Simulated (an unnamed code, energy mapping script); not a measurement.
# MnSe: exchange couplings from total energies, part 2 of 3

How strongly do the moments of MnSe couple under PBE+U with a computed U? The plan is to run several orders and fit a Heisenberg model.

PBE with U on Mn d by linear response, ortho-atomic projectors; plane waves, U on orthogonalised atomic orbitals unless named otherwise, collinear spin, no spin–orbit coupling.

So far. Step 4 (Order 1: parallel, cell A of 4 atoms): The run ends ferromagnetic.

The database entry behind the starting cell differs from later determinations by our own check (about 0.4 % short), so it need not match the best structure at ambient conditions.

## (5) Order 2: compensated +−, cell A of 4 atoms

Level of this step: PBE with U = 4.25 eV on Mn d, ortho-atomic projectors (unnamed code).

This order reverses 6 of the 12 neighbours at 3.85 Å, 6 of the 6 neighbours at 5.44 Å and 12 of the 24 neighbours at 6.66 Å, counted for an average magnetic atom.

Input file input.yaml:

```yaml
crystal:
  lattice:
    - [0.0, -2.72, -2.72]
    - [-2.72, 0.0, -2.72]
    - [2.72, 2.72, -5.44]
  atoms:
    - { symbol: Mn, position: [0.5, 0.5, 0.5], spin: 4.5 }
    - { symbol: Mn, position: [0.0, 0.0, 0.0], spin: -4.5 }
    - { symbol: Se, position: [0.75, 0.75, 0.75] }
    - { symbol: Se, position: [0.25, 0.25, 0.25] }
magnetization:
  spin_polarized: true
kpoints:
  mp_grid: { grid: [8, 8, 8] }
hamiltonian:
  xc: pbe
  hubbard:
    sites:
      - { species: Mn, l: d, u_eff: 4.25 }
      - { site: 0, l: d, u_eff: 4.25, starting_ns: [{ spin: up, occupation_matrix: mn1_major }, { spin: down, occupation_matrix: mn1_minor }] }
      - { site: 1, l: d, u_eff: 4.25, starting_ns: [{ spin: up, occupation_matrix: mn1_minor }, { spin: down, occupation_matrix: mn1_major }] }
    projectors: ortho-atomic
    occupation_matrices:
      mn1_major:
        matrix:
          - [0.993, 0.0, 0.0, 0.0, 0.0]
          - [0.0, 0.998, 0.0, 0.0, 0.0]
          - [0.0, 0.0, 0.998, 0.0, 0.0]
          - [0.0, 0.0, 0.0, 0.993, 0.0]
          - [0.0, 0.0, 0.0, 0.0, 0.998]
      mn1_minor:
        matrix:
          - [0.107, 0.0, 0.0, 0.0, 0.0]
          - [0.0, 0.023, 0.0, 0.0, 0.0]
          - [0.0, 0.0, 0.023, 0.0, 0.0]
          - [0.0, 0.0, 0.0, 0.107, 0.0]
          - [0.0, 0.0, 0.0, 0.0, 0.023]
scf:
  occupations: { method: fermi_dirac, width: 0.05 }
output:
  eigenvalues: true
```

Run with:

```sh
> dft run input.yaml --threads 4 --pin off --max-ram 8192MiB --backend cpu --events-out ev --progress --plain --runs-dir out
```

Numbers of over 12 decimals in the logs are rounded to 6 here.

The program printed:

```text
[...]
Crystal: 4 atoms, lattice volume = 80.495 Å³
Basis set: ecut = 420 eV, 1527 PW (Γ)
Bands: 43, of which v1, the nominal top of the filled ones, is band 31 counted from 1 (30 counted from 0)
Symmetry: 12 space group operations
[...]
k-points: 65 of 512
[...]
Starting moments: Σ|m| = 9 μB on 2 of 4 sites
[...]
SCF iter   1: F=—  HF=-18738.895824 eV  |F-HF|=—  |Δ(HF+E_count)|=         —  Δρ=9.03e-2 (↑9.03e-2 ↓9.03e-2)  dr2=2.67e1  dr2_m=2.18e-1  M=-0.000 μB ∫|m|=7.990 μB  β_m=0.30  ethr=3.10e-3  ⟨swp⟩=5.0  Hψ=19062  notcnv=0  defer=23
[...]
SCF iter  11: F=-18735.618453 eV  HF=-18735.618453 eV  |F-HF|=3.53e-8  |Δ(HF+E_count)|=   5.57e-7  Δρ=3.00e-6 (↑3.00e-6 ↓3.00e-6)  dr2=3.60e-8  dr2_m=9.50e-11  M=-0.000 μB ∫|m|=9.497 μB  ethr=1.61e-10  ⟨swp⟩=7.7  Hψ=22585  notcnv=0
SCF 1 converged in 11 iterations: F = -18735.618453 eV  dr2 = 3.60e-8
[...]
SCF converged after 11 iterations
Magnetization: -0.0000 μB (31.0000 up, 31.0000 down)
Absolute magnetization: 9.5013 μB (∫|ρ↑−ρ↓|, with the PAW one-centre terms)
[...]
Per-site moments (μB) at R_I (Å): [(4.480755, 1.122000), (-4.480757, 1.122), (1.1821550244436048e-7, 1.122000), (1.1821550271524804e-7, 1.122)]
Free energy (F): -18735.618453 eV
[...]
Internal energy: -18735.618453 eV  (E = F + TS)
E sigma→0 (E₀):  -18735.618453 eV
Entropy (-TS):   -0.000000 eV (-0.000 meV/atom)
Fermi energy:    11.282138 eV
[...]
--- Specified on-site occupations, and those of the state reported ---
  electrons in the specified blocks: 10.5260 specified, 10.6054 found
[...]
--- Band table (eV; the first three rows and the last of 130) ---
  k-point 0 ↑: bands = [... 27 lower, 9.6563, 9.9677, 9.9677, 9.9697, 12.7248, 13.5578, 13.5578, 13.6307, ... 8 higher]
  k-point 1 ↑: bands = [... 27 lower, 9.5186, 9.5909, 10.1173, 10.1173, 13.0885, 13.5286, 13.5444, 13.5444, ... 8 higher]
  k-point 2 ↑: bands = [... 27 lower, 9.3324, 9.3324, 10.3332, 10.3332, 13.3492, 13.5052, 13.5052, 13.8571, ... 8 higher]
  k-point 64 ↓: bands = [... 27 lower, 7.1060, 7.9268, 9.2036, 9.2888, 12.8298, 13.6553, 13.7353, 14.0392, ... 8 higher]
Occupation matrices written to <dir>
```

Elapsed: 8.3 s, on 4 threads of Arm Neoverse V1, shared host; peak memory 0.68 GiB.

Spin moment in the sphere by atom:

| atom | spin moment in the sphere (μB) |
| --- | --- |
| Mn1 | 4.48 |
| Mn2 | -4.48 |
| Se3 | 0.00 |
| Se4 | 0.00 |

The run ends antiferromagnetic, 40.51 meV a magnetic atom below the parallel order of its cell.

## (6) Order 3: parallel, cell B of 4 atoms

The parallel order again, as the reference for this cell.

This run holds the same structure in another cell (c 6.663 → 5.440 Å, α 73.2 → 90.0°, β 73.2 → 90.0°, γ 60.0 → 90.0°).

Input file input.yaml:

```yaml
crystal:
  lattice:
    - [0.0, -2.72, -2.72]
    - [0.0, 2.72, -2.72]
    - [5.44, 0.0, 0.0]
  atoms:
    - { symbol: Mn, position: [0.5, 0.5, 0.5], spin: 4.5 }
    - { symbol: Mn, position: [0.0, 0.0, 0.0], spin: 4.5 }
    - { symbol: Se, position: [0.5, 0.5, 0.0] }
    - { symbol: Se, position: [0.0, 0.0, 0.5] }
magnetization:
  spin_polarized: true
kpoints:
  mp_grid: { grid: [7, 7, 5] }
hamiltonian:
  xc: pbe
  hubbard:
    sites:
      - { species: Mn, l: d, u_eff: 4.25 }
      - { site: 0, l: d, u_eff: 4.25, starting_ns: [{ spin: up, occupation_matrix: mn1_major }, { spin: down, occupation_matrix: mn1_minor }] }
      - { site: 1, l: d, u_eff: 4.25, starting_ns: [{ spin: up, occupation_matrix: mn1_major }, { spin: down, occupation_matrix: mn1_minor }] }
    projectors: ortho-atomic
    occupation_matrices:
      mn1_major:
        matrix:
          - [0.993, 0.0, 0.0, 0.0, 0.0]
          - [0.0, 0.998, 0.0, 0.0, 0.0]
          - [0.0, 0.0, 0.998, 0.0, 0.0]
          - [0.0, 0.0, 0.0, 0.993, 0.0]
          - [0.0, 0.0, 0.0, 0.0, 0.998]
      mn1_minor:
        matrix:
          - [0.107, 0.0, 0.0, 0.0, 0.0]
          - [0.0, 0.023, 0.0, 0.0, 0.0]
          - [0.0, 0.0, 0.023, 0.0, 0.0]
          - [0.0, 0.0, 0.0, 0.107, 0.0]
          - [0.0, 0.0, 0.0, 0.0, 0.023]
scf:
  occupations: { method: fermi_dirac, width: 0.05 }
output:
  eigenvalues: true
```

The program printed:

```text
[...]
Crystal: 4 atoms, lattice volume = 80.495 Å³
Basis set: ecut = 420 eV, 1539 PW (Γ)
Bands: 43, of which v1, the nominal top of the filled ones, is band 31 counted from 1 (30 counted from 0)
Symmetry: 32 space group operations
[...]
k-points: 30 of 245
[...]
Starting moments: Σ|m| = 9 μB on 2 of 4 sites
[...]
k-point 0 ↑: bands = [... 27 lower, 5.5350, 5.5350, 5.6086, 6.2065, 8.1131, 8.1131, 9.9177, 9.9177, ... 8 higher]
  k-point 1 ↑: bands = [... 27 lower, 5.3302, 5.4499, 5.4499, 7.1021, 8.3295, 8.3295, 9.2663, 9.7822, ... 8 higher]
  k-point 2 ↑: bands = [... 27 lower, 5.2854, 5.2857, 5.2857, 7.9520, 8.5429, 8.8389, 8.8389, 9.3905, ... 8 higher]
  k-point 29 ↓: bands = [... 27 lower, 13.2303, 13.4071, 13.5433, 13.7538, 13.8320, 13.9571, 14.0522, 14.2148, ... 8 higher]
Occupation matrices written to <dir>
[key lines of the parts left out:]
SCF converged after 11 iterations
Magnetization: 10.0000 μB (36.0000 up, 26.0000 down)
Free energy (F): -18735.536968 eV
Fermi energy:    11.266173 eV
```

The job ended after 4.5 s (4 threads; peak memory 0.5 GiB; 16 s of CPU time).

The run ends ferromagnetic. For each magnetic atom its energy differs from the parallel run of the first cell by 0.42 meV, an error that one common reference would have brought in.

## (7) Compensated +− start in cell B (4 atoms)

This order reverses 8 of the 12 neighbours at 3.85 Å, 0 of the 6 neighbours at 5.44 Å and 16 of the 24 neighbours at 6.66 Å, counted for an average magnetic atom.

Changes to input.yaml since step 6:

```diff
@@ -7,3 +7,3 @@
     - { symbol: Mn, position: [0.5, 0.5, 0.5], spin: 4.5 }
-    - { symbol: Mn, position: [0.0, 0.0, 0.0], spin: 4.5 }
+    - { symbol: Mn, position: [0.0, 0.0, 0.0], spin: -4.5 }
     - { symbol: Se, position: [0.5, 0.5, 0.0] }
@@ -20,3 +20,3 @@
       - { site: 0, l: d, u_eff: 4.25, starting_ns: [{ spin: up, occupation_matrix: mn1_major }, { spin: down, occupation_matrix: mn1_minor }] }
-      - { site: 1, l: d, u_eff: 4.25, starting_ns: [{ spin: up, occupation_matrix: mn1_major }, { spin: down, occupation_matrix: mn1_minor }] }
+      - { site: 1, l: d, u_eff: 4.25, starting_ns: [{ spin: up, occupation_matrix: mn1_minor }, { spin: down, occupation_matrix: mn1_major }] }
     projectors: ortho-atomic
```

The program printed:

```text
[...]
Crystal: 4 atoms, lattice volume = 80.495 Å³
Basis set: ecut = 420 eV, 1539 PW (Γ)
Bands: 43, of which v1, the nominal top of the filled ones, is band 31 counted from 1 (30 counted from 0)
Symmetry: 16 space group operations
[...]
k-points: 30 of 245
[...]
Starting moments: Σ|m| = 9 μB on 2 of 4 sites
[...]
k-point 1 ↑: bands = [... 27 lower, 8.3892, 9.2429, 9.8087, 9.8087, 12.2690, 12.5444, 13.0338, 13.4414, ... 8 higher]
  k-point 2 ↑: bands = [... 27 lower, 8.7399, 8.7399, 9.4131, 9.4131, 12.5552, 13.0324, 13.3479, 13.8329, ... 8 higher]
  k-point 29 ↓: bands = [... 27 lower, 7.1138, 7.5584, 7.8844, 8.5525, 13.2356, 13.5131, 13.6510, 13.7563, ... 8 higher]
Occupation matrices written to <dir>
[key lines of the parts left out:]
SCF converged after 11 iterations
Magnetization: -0.0000 μB (31.0000 up, 31.0000 down)
Free energy (F): -18735.560900 eV
Fermi energy:    11.249810 eV
```

It took 4.2 s on 4 threads; peak memory 0.52 GiB; 16 s of CPU time.

The run ends antiferromagnetic, 12.15 meV a magnetic atom below the parallel order of its cell.

## (8) Order 5: parallel, cell C of 6 atoms

The parallel order again, as the reference for this cell.

Input file input.yaml:

```yaml
crystal:
  lattice:
    - [0.0, 2.72, 2.72]
    - [0.0, 2.72, -2.72]
    - [-8.16, -2.72, 0.0]
  atoms:
    - { symbol: Mn, position: [0.0, 0.0, 0.0], spin: 4.5 }
    - { symbol: Mn, position: [0.333333333, 0.333333333, 0.666666667], spin: 4.5 }
    - { symbol: Mn, position: [0.666666667, 0.666666667, 0.333333333], spin: 4.5 }
    - { symbol: Se, position: [0.833333333, 0.833333333, 0.666666667] }
    - { symbol: Se, position: [0.166666667, 0.166666667, 0.333333333] }
    - { symbol: Se, position: [0.5, 0.5, 0.0] }
magnetization:
  spin_polarized: true
kpoints:
  mp_grid: { grid: [7, 7, 7] }
hamiltonian:
  xc: pbe
  hubbard:
    sites:
      - { species: Mn, l: d, u_eff: 4.25 }
      - { site: 0, l: d, u_eff: 4.25, starting_ns: [{ spin: up, occupation_matrix: mn1_major }, { spin: down, occupation_matrix: mn1_minor }] }
      - { site: 1, l: d, u_eff: 4.25, starting_ns: [{ spin: up, occupation_matrix: mn1_major }, { spin: down, occupation_matrix: mn1_minor }] }
      - { site: 2, l: d, u_eff: 4.25, starting_ns: [{ spin: up, occupation_matrix: mn1_major }, { spin: down, occupation_matrix: mn1_minor }] }
    projectors: ortho-atomic
    occupation_matrices:
      mn1_major:
        matrix:
          - [0.993, 0.0, 0.0, 0.0, 0.0]
          - [0.0, 0.998, 0.0, 0.0, 0.0]
          - [0.0, 0.0, 0.998, 0.0, 0.0]
          - [0.0, 0.0, 0.0, 0.993, 0.0]
          - [0.0, 0.0, 0.0, 0.0, 0.998]
      mn1_minor:
        matrix:
          - [0.107, 0.0, 0.0, 0.0, 0.0]
          - [0.0, 0.023, 0.0, 0.0, 0.0]
          - [0.0, 0.0, 0.023, 0.0, 0.0]
          - [0.0, 0.0, 0.0, 0.107, 0.0]
          - [0.0, 0.0, 0.0, 0.0, 0.023]
scf:
  occupations: { method: fermi_dirac, width: 0.05 }
output:
  eigenvalues: true
```

The program printed:

```text
[...]
Crystal: 6 atoms, lattice volume = 120.742 Å³
Basis set: ecut = 420 eV, 2343 PW (Γ)
Bands: 64, of which v1, the nominal top of the filled ones, is band 47 counted from 1 (46 counted from 0)
Symmetry: 48 space group operations
[...]
k-points: 40 of 343
[...]
Starting moments: Σ|m| = 13.5 μB on 3 of 6 sites
[...]
k-point 0 ↑: bands = [... 43 lower, 5.3406, 5.3406, 7.7119, 7.7119, 8.6523, 8.6523, 8.6523, 8.6523, ... 13 higher]
  k-point 1 ↑: bands = [... 43 lower, 5.4203, 5.4203, 7.2935, 8.0441, 8.4116, 8.4116, 8.9208, 8.9208, ... 13 higher]
  k-point 2 ↑: bands = [... 43 lower, 5.4890, 5.4890, 6.7985, 8.2273, 8.2273, 8.3235, 9.1902, 9.1902, ... 13 higher]
  k-point 39 ↓: bands = [... 43 lower, 13.2291, 13.4701, 13.4701, 13.7769, 13.7769, 14.0128, 14.0546, 14.0546, ... 13 higher]
Occupation matrices written to <dir>
[key lines of the parts left out:]
SCF converged after 11 iterations
Magnetization: 15.0000 μB (54.0000 up, 39.0000 down)
Free energy (F): -28103.305453 eV
Fermi energy:    11.272325 eV
```

Wall time 13 s (4 threads); peak memory 0.83 GiB.

The run ends ferromagnetic. For each magnetic atom its energy differs from the parallel run of the first cell by 0.38 meV, an error that one common reference would have brought in.

## (9) Uncompensated ++− start in cell C (6 atoms)

This order reverses 5.33 of the 12 neighbours at 3.85 Å, 1.33 of the 6 neighbours at 5.44 Å and 16 of the 24 neighbours at 6.66 Å, counted for an average magnetic atom.

Changes to input.yaml since step 8:

```diff
@@ -8,3 +8,3 @@
     - { symbol: Mn, position: [0.333333333, 0.333333333, 0.666666667], spin: 4.5 }
-    - { symbol: Mn, position: [0.666666667, 0.666666667, 0.333333333], spin: 4.5 }
+    - { symbol: Mn, position: [0.666666667, 0.666666667, 0.333333333], spin: -4.5 }
     - { symbol: Se, position: [0.833333333, 0.833333333, 0.666666667] }
@@ -23,3 +23,3 @@
       - { site: 1, l: d, u_eff: 4.25, starting_ns: [{ spin: up, occupation_matrix: mn1_major }, { spin: down, occupation_matrix: mn1_minor }] }
-      - { site: 2, l: d, u_eff: 4.25, starting_ns: [{ spin: up, occupation_matrix: mn1_major }, { spin: down, occupation_matrix: mn1_minor }] }
+      - { site: 2, l: d, u_eff: 4.25, starting_ns: [{ spin: up, occupation_matrix: mn1_minor }, { spin: down, occupation_matrix: mn1_major }] }
     projectors: ortho-atomic
```

The program printed:

```text
[...]
Crystal: 6 atoms, lattice volume = 120.742 Å³
Basis set: ecut = 420 eV, 2343 PW (Γ)
Bands: 64, of which v1, the nominal top of the filled ones, is band 47 counted from 1 (46 counted from 0)
Symmetry: 16 space group operations
[...]
k-points: 40 of 343
[...]
Starting moments: Σ|m| = 13.5 μB on 3 of 6 sites
[...]
k-point 1 ↑: bands = [... 43 lower, 8.4080, 8.9142, 8.9142, 9.7411, 9.9202, 9.9202, 12.2000, 12.5577, ... 13 higher]
  k-point 2 ↑: bands = [... 43 lower, 8.2747, 9.1411, 9.1411, 9.2985, 9.8149, 9.8149, 11.8579, 12.5576, ... 13 higher]
  k-point 39 ↓: bands = [... 43 lower, 8.5753, 12.2304, 12.6625, 13.0044, 13.2301, 13.3102, 13.7351, 13.8469, ... 13 higher]
Occupation matrices written to <dir>
[key lines of the parts left out:]
SCF converged after 11 iterations
Magnetization: 5.0000 μB (49.0000 up, 44.0000 down)
Free energy (F): -28103.367743 eV
Fermi energy:    11.374706 eV
```

Elapsed: 14 s, on 4 threads; peak memory 0.86 GiB; 55 s of CPU time.

The run ends ferrimagnetic, 20.91 meV a magnetic atom below the parallel order of its cell.

## (10) Parallel start in cell D (6 atoms)

A new cell needs its own zero of energy.

This run holds the same structure in another cell (c 8.601 → 9.422 Å, α 102.9 → 90.0°, β 102.9 → 90.0°, γ 90.0 → 120.0°).

Input file input.yaml:

```yaml
crystal:
  lattice:
    - [0.0, 2.72, 2.72]
    - [-2.72, 0.0, -2.72]
    - [-5.44, -5.44, 5.44]
  atoms:
    - { symbol: Mn, position: [0.0, 0.0, 0.0], spin: 4.5 }
    - { symbol: Mn, position: [0.333333333, 0.666666667, 0.666666667], spin: 4.5 }
    - { symbol: Mn, position: [0.666666667, 0.333333333, 0.333333333], spin: 4.5 }
    - { symbol: Se, position: [0.666666667, 0.333333333, 0.833333333] }
    - { symbol: Se, position: [0.0, 0.0, 0.5] }
    - { symbol: Se, position: [0.333333333, 0.666666667, 0.166666667] }
magnetization:
  spin_polarized: true
kpoints:
  mp_grid: { grid: [8, 8, 3] }
hamiltonian:
  xc: pbe
  hubbard:
    sites:
      - { species: Mn, l: d, u_eff: 4.25 }
      - { site: 0, l: d, u_eff: 4.25, starting_ns: [{ spin: up, occupation_matrix: mn1_major }, { spin: down, occupation_matrix: mn1_minor }] }
      - { site: 1, l: d, u_eff: 4.25, starting_ns: [{ spin: up, occupation_matrix: mn1_major }, { spin: down, occupation_matrix: mn1_minor }] }
      - { site: 2, l: d, u_eff: 4.25, starting_ns: [{ spin: up, occupation_matrix: mn1_major }, { spin: down, occupation_matrix: mn1_minor }] }
    projectors: ortho-atomic
    occupation_matrices:
      mn1_major:
        matrix:
          - [0.993, 0.0, 0.0, 0.0, 0.0]
          - [0.0, 0.998, 0.0, 0.0, 0.0]
          - [0.0, 0.0, 0.998, 0.0, 0.0]
          - [0.0, 0.0, 0.0, 0.993, 0.0]
          - [0.0, 0.0, 0.0, 0.0, 0.998]
      mn1_minor:
        matrix:
          - [0.107, 0.0, 0.0, 0.0, 0.0]
          - [0.0, 0.023, 0.0, 0.0, 0.0]
          - [0.0, 0.0, 0.023, 0.0, 0.0]
          - [0.0, 0.0, 0.0, 0.107, 0.0]
          - [0.0, 0.0, 0.0, 0.0, 0.023]
scf:
  occupations: { method: fermi_dirac, width: 0.05 }
output:
  eigenvalues: true
```

The program printed:

```text
[...]
Crystal: 6 atoms, lattice volume = 120.742 Å³
Basis set: ecut = 420 eV, 2287 PW (Γ)
Bands: 64, of which v1, the nominal top of the filled ones, is band 47 counted from 1 (46 counted from 0)
Symmetry: 36 space group operations
[...]
k-points: 25 of 192
[...]
Starting moments: Σ|m| = 13.5 μB on 3 of 6 sites
[...]
k-point 1 ↑: bands = [... 43 lower, 5.4255, 5.4255, 6.4507, 7.5630, 8.9192, 10.0495, 10.0495, 10.3810, ... 13 higher]
  k-point 2 ↑: bands = [... 43 lower, 5.4026, 5.4199, 6.8228, 6.8601, 8.9144, 9.4586, 9.9242, 10.0055, ... 13 higher]
  k-point 24 ↓: bands = [... 43 lower, 13.6541, 13.6721, 13.7227, 13.7922, 13.9664, 14.0591, 14.1395, 14.2084, ... 13 higher]
Occupation matrices written to <dir>
[key lines of the parts left out:]
SCF converged after 11 iterations
Magnetization: 15.0000 μB (54.0000 up, 39.0000 down)
Free energy (F): -28103.306764 eV
Fermi energy:    11.224281 eV
```

It took 8.1 s on 4 threads; peak memory 0.72 GiB; 31 s of CPU time.

The run ends ferromagnetic. For each magnetic atom its energy differs from the parallel run of the first cell by 0.05 meV, an error that one common reference would have brought in.

## (11) Order 8: uncompensated ++−, cell D of 6 atoms

This order reverses 4 of the 12 neighbours at 3.85 Å, 4 of the 6 neighbours at 5.44 Å and 12 of the 24 neighbours at 6.66 Å, counted for an average magnetic atom.

Changes to input.yaml since step 10:

```diff
@@ -8,3 +8,3 @@
     - { symbol: Mn, position: [0.333333333, 0.666666667, 0.666666667], spin: 4.5 }
-    - { symbol: Mn, position: [0.666666667, 0.333333333, 0.333333333], spin: 4.5 }
+    - { symbol: Mn, position: [0.666666667, 0.333333333, 0.333333333], spin: -4.5 }
     - { symbol: Se, position: [0.666666667, 0.333333333, 0.833333333] }
@@ -23,3 +23,3 @@
       - { site: 1, l: d, u_eff: 4.25, starting_ns: [{ spin: up, occupation_matrix: mn1_major }, { spin: down, occupation_matrix: mn1_minor }] }
-      - { site: 2, l: d, u_eff: 4.25, starting_ns: [{ spin: up, occupation_matrix: mn1_major }, { spin: down, occupation_matrix: mn1_minor }] }
+      - { site: 2, l: d, u_eff: 4.25, starting_ns: [{ spin: up, occupation_matrix: mn1_minor }, { spin: down, occupation_matrix: mn1_major }] }
     projectors: ortho-atomic
```

The program printed:

```text
[...]
Crystal: 6 atoms, lattice volume = 120.742 Å³
Basis set: ecut = 420 eV, 2287 PW (Γ)
Bands: 64, of which v1, the nominal top of the filled ones, is band 47 counted from 1 (46 counted from 0)
Symmetry: 12 space group operations
[...]
k-points: 25 of 192
[...]
Starting moments: Σ|m| = 13.5 μB on 3 of 6 sites
[...]
k-point 1 ↑: bands = [... 43 lower, 9.3117, 9.3117, 10.1621, 10.1621, 10.6665, 10.6665, 13.3952, 13.4468, ... 13 higher]
  k-point 2 ↑: bands = [... 43 lower, 8.9956, 9.2192, 9.7966, 9.9146, 10.1796, 10.5452, 13.2902, 13.4013, ... 13 higher]
  k-point 24 ↓: bands = [... 43 lower, 9.2921, 12.9033, 13.4109, 13.6373, 13.6614, 13.7012, 13.8764, 14.0080, ... 13 higher]
Occupation matrices written to <dir>
[key lines of the parts left out:]
SCF converged after 11 iterations
Magnetization: 5.0000 μB (49.0000 up, 44.0000 down)
Free energy (F): -28103.408684 eV
Fermi energy:    11.257968 eV
```

Run time: 7.9 s. Hardware: 4 threads; peak memory 0.7 GiB.

The run ends ferrimagnetic, 34.23 meV a magnetic atom below the parallel order of its cell.

[end of part 2 of 3]

[Logs and program files are shortened in this print: banners, set-up blocks, solver, clock and traceback lines can be left out without a mark of their own.]

[Logs are printed without paths, hosts, clocks, repeated set-up lines and the standing remarks that a program may print on its own settings, such as how far it seeks lower states.]

[Hosts, paths, dates, database ids (printed as entryN), source tags and the programs' standing remarks are cut or masked in the printed files.]

[Where a cell is said to come from a database of computed structures, the database is the Materials Project.]
